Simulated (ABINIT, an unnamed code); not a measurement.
**KRb2InF6 (Fm-3m): one start, several treatments of the self-energy**

Aim: compare treatments of exchange, screening and correlation for the gap of KRb2InF6 (Fm-3m).

Program: ABINIT 10.8.3. Level of theory: LDA and many-body steps on it, plane waves. Results are calculated unless marked as measured.

Most raw output is cut from this account.

**1. Set-up**

Symmetry: Fm-3m, No. 225, cubic system. The conventional cell has a = 9.091 Å, b = 9.091 Å, c = 9.091 Å, α = 90.00°, β = 90.00°, γ = 90.00°. Nearest to K lie 6 F at 2.47 Å. Nearest to Rb lie 12 F at 3.22 Å. Nearest to In lie 6 F at 2.07 Å. Nearest to F lie 1 In at 2.07 Å and 1 K at 2.47 Å and 4 Rb at 3.22 Å. Farther neighbours and most contacts between anions are not listed.

The cell and positions come from the Crystallography Open Database and are kept as given unless a step says otherwise.

**2. Empty states on the mesh, 2×2×2 mesh, 472 bands**

This step: ABINIT 10.8.3; DFT, LDA, plane waves, norm-conserving pseudopotentials.

The sums over transitions need many empty states on a uniform mesh; this step solves for them.

The input, run.abi:

```
acell 3*1.0 Angstrom
rprim 
  -0.000000000000 4.545515000000 4.545515000000
  4.545515000000 -0.000000000000 4.545515000000
  4.545515000000 4.545515000000 -0.000000000000
ntypat 4
znucl 19 37 49 9
natom 10
typat 1 2 2 3 4 4 4 4 4 4
xred 
  0.500000000000 0.500000000000 0.500000000000
  0.250000000000 0.250000000000 0.250000000000
  0.750000000000 0.750000000000 0.750000000000
  0.000000000000 -0.000000000000 -0.000000000000
  0.228000000000 0.228000000000 0.772000000000
  0.772000000000 0.772000000000 0.228000000000
  0.772000000000 0.228000000000 0.228000000000
  0.228000000000 0.772000000000 0.772000000000
  0.228000000000 0.772000000000 0.228000000000
  0.772000000000 0.228000000000 0.772000000000
pp_dirpath "pseudos"
pseudos "K.upf, Rb.upf, In.upf, F.upf"
ecut 36
ngkpt 2 2 2
nshiftk 1
shiftk 0 0 0
kptopt 1
chksymbreak 0
iscf -2
irdden 1
istwfk *1
nband 472
nbdbuf 42
tolwfr 1e-09
nstep 60
prtvol 0
indata_prefix "in"
outdata_prefix "out"
tmpdata_prefix "tmp"
```

Run with:

```bash
OMP_NUM_THREADS=2 mpirun -n 3 abinit run.abi > log
```

Elapsed: 7.5 min, on 3 MPI ranks of Intel Xeon 6975P-C (Granite Rapids), shared host; peak memory 0.81 GiB.

Numbers from this step:

- gap: 5.266 eV
- k of the valence top: 0.5, 0, 0
- k of the conduction bottom: 0, 0, 0
- least direct gap: 5.358 eV
- k points computed: 3
- lowest point of the top converged band, above the valence top: 90.6147 eV

On this mesh the gap is 5.266 eV.

The density comes from a self-consistent run that is not shown.

**3. Screening, 2×2×2 mesh, 202 bands, screening to 141.5 eV**

The RPA dielectric matrix is built and inverted for each q.

This step: RPA screening on LDA, plane waves, norm-conserving pseudopotentials.

Changes to run.abi since step 2:

```diff
@@ -28,10 +28,11 @@
 chksymbreak 0
-iscf -2
-irdden 1
 istwfk *1
-nband 472
-nbdbuf 42
-tolwfr 1e-09
-nstep 60
-prtvol 0
+occopt 1
+irdwfk 1
+optdriver 3
+nband 202
+ecuteps 5.2
+inclvkb 2
+awtr 1
+symchi 1
 indata_prefix "in"
```

Run with:

```bash
OMP_NUM_THREADS=1 mpirun -n 8 abinit run.abi > log
```

The job ended after 71 s (8 MPI ranks; peak memory 4.7 GiB).

Numbers from this step:

| Property | Result |
| --- | --- |
| ε∞ with local fields, on this mesh, along the program's q direction | 2.073 |
| the same without local fields | 2.282 |
| plasma frequency | 25.70 eV |
| plane waves in the screening matrix | 725 |

Local fields lower ε∞ by 9 %. On a Γ-centred mesh this coarse the value itself is usually too large, while a short band sum pulls it down.

**4. G0W0, Godby-Needs plasmon pole**

The self-energy is evaluated for the states that the input lists, and the levels follow from it, in one-shot runs by the linearised quasiparticle equation.

This step: G0W0 on LDA, plane waves, norm-conserving pseudopotentials.

Changes to run.abi since step 3:

```diff
@@ -31,8 +31,17 @@
 irdwfk 1
-optdriver 3
+optdriver 4
 nband 202
+gwcalctyp 0
+ecutsigx 36
+symsigma 1
+nkptgw 2
+kptgw 
+  0.5000000000 0.0000000000 0.0000000000
+  0.0000000000 0.0000000000 0.0000000000
+bdgw 
+  44 47
+  43 48
 ecuteps 5.2
-inclvkb 2
-awtr 1
-symchi 1
+irdscr 1
+ppmodel 1
 indata_prefix "in"
```

Run time: 32 s. Hardware: 8 MPI ranks; peak memory 3.6 GiB.

Numbers from this step:

| Quantity | Value |
| --- | --- |
| G0W0 gap on the points computed | 8.934 eV |
| starting gap on the mesh | 5.266 eV |
| k of the valence top | 0.5, 0, 0 |
| k of the conduction bottom | 0, 0, 0 |
| Z at the valence top | 0.811 |
| Z at the conduction bottom | 0.886 |
| least direct G0W0 gap on the computed points | 9.229 eV |

The gap on the mesh goes from 5.27 eV to 8.93 eV, a correction of +3.67 eV.

**5. G0W0, Engel-Farid plasmon pole**

Changes to run.abi since step 4:

```diff
@@ -45,3 +45,3 @@
 irdscr 1
-ppmodel 1
+ppmodel 4
 indata_prefix "in"
```

Wall time 26 s (8 MPI ranks); peak memory 3.7 GiB; 3.4 min of CPU time.

This step gave:

| Quantity | Value |
| --- | --- |
| G0W0 gap on the points computed | 8.909 eV |
| starting gap on the mesh | 5.266 eV |
| k of the valence top | 0.5, 0, 0 |
| k of the conduction bottom | 0, 0, 0 |
| Z at the valence top | 0.827 |
| Z at the conduction bottom | 0.896 |
| least direct G0W0 gap on the computed points | 9.235 eV |

Against G0W0 in ABINIT (2×2×2 mesh, 202 bands, screening to 141.5 eV, Godby-Needs plasmon pole), the gap moves by −0.025 eV.

**6. G0W0, Hybertsen-Louie plasmon pole**

Changes to run.abi since step 5:

```diff
@@ -45,3 +45,3 @@
 irdscr 1
-ppmodel 4
+ppmodel 2
 indata_prefix "in"
```

Run time: 36 s. Hardware: 8 MPI ranks; peak memory 4.2 GiB; 4.8 min of CPU time.

Numbers from this step:

```yaml
g0w0_gap_on_the_points_computed: 9.353 eV
starting_gap_on_the_mesh: 5.266 eV
k_of_the_valence_top: 0.5, 0, 0
k_of_the_conduction_bottom: 0, 0, 0
least_direct_g0w0_gap_on_the_computed_points: 9.913 eV
```

Against G0W0 in ABINIT (2×2×2 mesh, 202 bands, screening to 141.5 eV, Godby-Needs plasmon pole), the gap moves by +0.419 eV.

**7. One-shot Hartree-Fock**

This step: one-shot Hartree-Fock on LDA, plane waves, norm-conserving pseudopotentials.

Changes to run.abi since step 6:

```diff
@@ -32,4 +32,4 @@
 optdriver 4
-nband 202
-gwcalctyp 0
+nband 49
+gwcalctyp 5
 ecutsigx 36
@@ -43,5 +43,4 @@
   43 48
-ecuteps 5.2
-irdscr 1
-ppmodel 2
+ixc_sigma 40
+fftgw 31
 indata_prefix "in"
```

Elapsed: 8.7 s, on 8 MPI ranks; peak memory 2.8 GiB; 67 s of CPU time.

Numbers from this step:

- quasiparticle gap on the points computed: 16.80 eV
- starting gap on the mesh: 5.266 eV
- k of the valence top: 0.5, 0, 0
- k of the conduction bottom: 0, 0, 0
- least direct quasiparticle gap on the computed points: 17.62 eV

Against G0W0 in ABINIT (2×2×2 mesh, 202 bands, screening to 141.5 eV, Godby-Needs plasmon pole), the gap moves by +7.864 eV.

**8. Screening, 2×2×2 mesh, 202 bands, screening to 141.5 eV**

This step: RPA screening on LDA, plane waves, norm-conserving pseudopotentials.

Changes to run.abi since step 7:

```diff
@@ -31,16 +31,14 @@
 irdwfk 1
-optdriver 4
-nband 49
-gwcalctyp 5
-ecutsigx 36
-symsigma 1
-nkptgw 2
-kptgw 
-  0.5000000000 0.0000000000 0.0000000000
-  0.0000000000 0.0000000000 0.0000000000
-bdgw 
-  44 47
-  43 48
-ixc_sigma 40
-fftgw 31
+optdriver 3
+nband 202
+ecuteps 5.2
+inclvkb 2
+awtr 1
+symchi 1
+gwcalctyp 2
+nfreqre 16
+freqremax 40 eV
+nfreqim 8
+spmeth 1
+nomegasf 120
 indata_prefix "in"
```

It took 2.3 min on 8 MPI ranks; peak memory 12 GiB; 18 min of CPU time.

Numbers from this step:

| Quantity | Value |
| --- | --- |
| ε∞ with local fields, on this mesh, along the program's q direction | 2.078 |
| the same without local fields | 2.288 |
| plasma frequency | 25.70 eV |
| plane waves in the screening matrix | 725 |

**9. G0W0, contour deformation**

This step: G0W0 on LDA, plane waves, norm-conserving pseudopotentials.

Changes to run.abi since step 8:

```diff
@@ -31,14 +31,17 @@
 irdwfk 1
-optdriver 3
+optdriver 4
 nband 202
+gwcalctyp 2
+ecutsigx 36
+symsigma 1
+nkptgw 2
+kptgw 
+  0.5000000000 0.0000000000 0.0000000000
+  0.0000000000 0.0000000000 0.0000000000
+bdgw 
+  44 47
+  43 48
 ecuteps 5.2
-inclvkb 2
-awtr 1
-symchi 1
-gwcalctyp 2
-nfreqre 16
-freqremax 40 eV
-nfreqim 8
-spmeth 1
-nomegasf 120
+irdscr 1
+gwmem 01
 indata_prefix "in"
```

It took 23 s on 8 MPI ranks; peak memory 4.1 GiB; 3 min of CPU time.

This step gave:

```
G0W0 gap on the points computed              : 8.897 eV
starting gap on the mesh                     : 5.266 eV
k of the valence top                         : 0.5, 0, 0
k of the conduction bottom                   : 0, 0, 0
least direct G0W0 gap on the computed points : 9.17 eV
```

Against G0W0 in ABINIT (2×2×2 mesh, 202 bands, screening to 141.5 eV, Godby-Needs plasmon pole), the gap moves by −0.037 eV.

**10. The runs together**

Times are wall times on 8 MPI ranks of Intel Xeon 6975P-C (Granite Rapids), shared host, good to a factor of about two. A run's time includes the screening step that it read.

| run | mesh | bands | screening cutoff (eV) | DFT gap (eV) | gap on the mesh (eV) | direct (eV) | ε∞ used | time |
| --- | --- | --- | --- | --- | --- | --- | --- | --- |
| G0W0, Godby-Needs plasmon pole | 2×2×2 | 202 | 141.5 | 5.266 | 8.934 | 9.229 | 2.07 | 1.7 min |
| G0W0, Engel-Farid plasmon pole | 2×2×2 | 202 | 141.5 | 5.266 | 8.909 | 9.235 | 2.07 | 96 s |
| G0W0, Hybertsen-Louie plasmon pole | 2×2×2 | 202 | 141.5 | 5.266 | 9.353 | 9.913 | 2.07 | 1.8 min |
| one-shot Hartree-Fock | 2×2×2 | - | - | 5.266 | 16.798 | 17.620 | - | 8.7 s |
| G0W0, contour deformation | 2×2×2 | 202 | 141.5 | 5.266 | 8.897 | 9.170 | 2.08 | 2.7 min |

**11. Outcome**

- G0W0, Godby-Needs plasmon pole: 8.934 eV
- G0W0, Engel-Farid plasmon pole: 8.909 eV
- G0W0, Hybertsen-Louie plasmon pole: 9.353 eV
- one-shot Hartree-Fock: 16.798 eV
- G0W0, contour deformation: 8.897 eV
- known limits: not at the basis limit; no spin-orbit coupling; coarse k mesh

**Reading.** G0W0, Engel-Farid plasmon pole: −0.025 eV against G0W0, Godby-Needs plasmon pole. G0W0, Hybertsen-Louie plasmon pole: +0.419 eV against G0W0, Godby-Needs plasmon pole. One-shot Hartree-Fock: +7.864 eV against G0W0, Godby-Needs plasmon pole. G0W0, contour deformation: −0.037 eV against G0W0, Godby-Needs plasmon pole. Bare exchange alone opens the gap to 16.80 eV; against G0W0, correlation takes back 7.86 eV. Bands and cutoff are finite, so the gap is not at the basis limit. The miss can reach some tenths of an eV and take either sign; the mesh is an error of its own. In the G0W0 runs levels were corrected at 2 k points alone, so a gap called «on the mesh» is the least over those, and an edge elsewhere would be missed. The 2×2×2 mesh is coarse for this cell, which bears on the long-range parts of exchange and screening. The many-body steps are scalar-relativistic: spin-orbit coupling is not in them.

[Paths, hosts, dates, memory and timing lines, banners, echoed tables and standing remarks are left out of the program output.]

[Logs are printed without paths, hosts, clocks, repeated set-up lines and the standing remarks that a program may print on its own settings, such as how far it seeks lower states.]

[Runs of the session that timed out or met a known fault of the program may be left out.]

[Hosts, paths, dates, database ids (printed as entryN), source tags and the programs' standing remarks are cut or masked in the printed files.]

[G0W0 gaps are taken among the corrected bands and points alone; a level outside them can change the order at an edge.]

[Where the unnamed code stands beside ABINIT at settings called matched, ABINIT's density can come from a denser mesh and the files from another edition; pairs whose starting gaps differed by over 0.03 eV were left out, so agreement reads better than it is.]
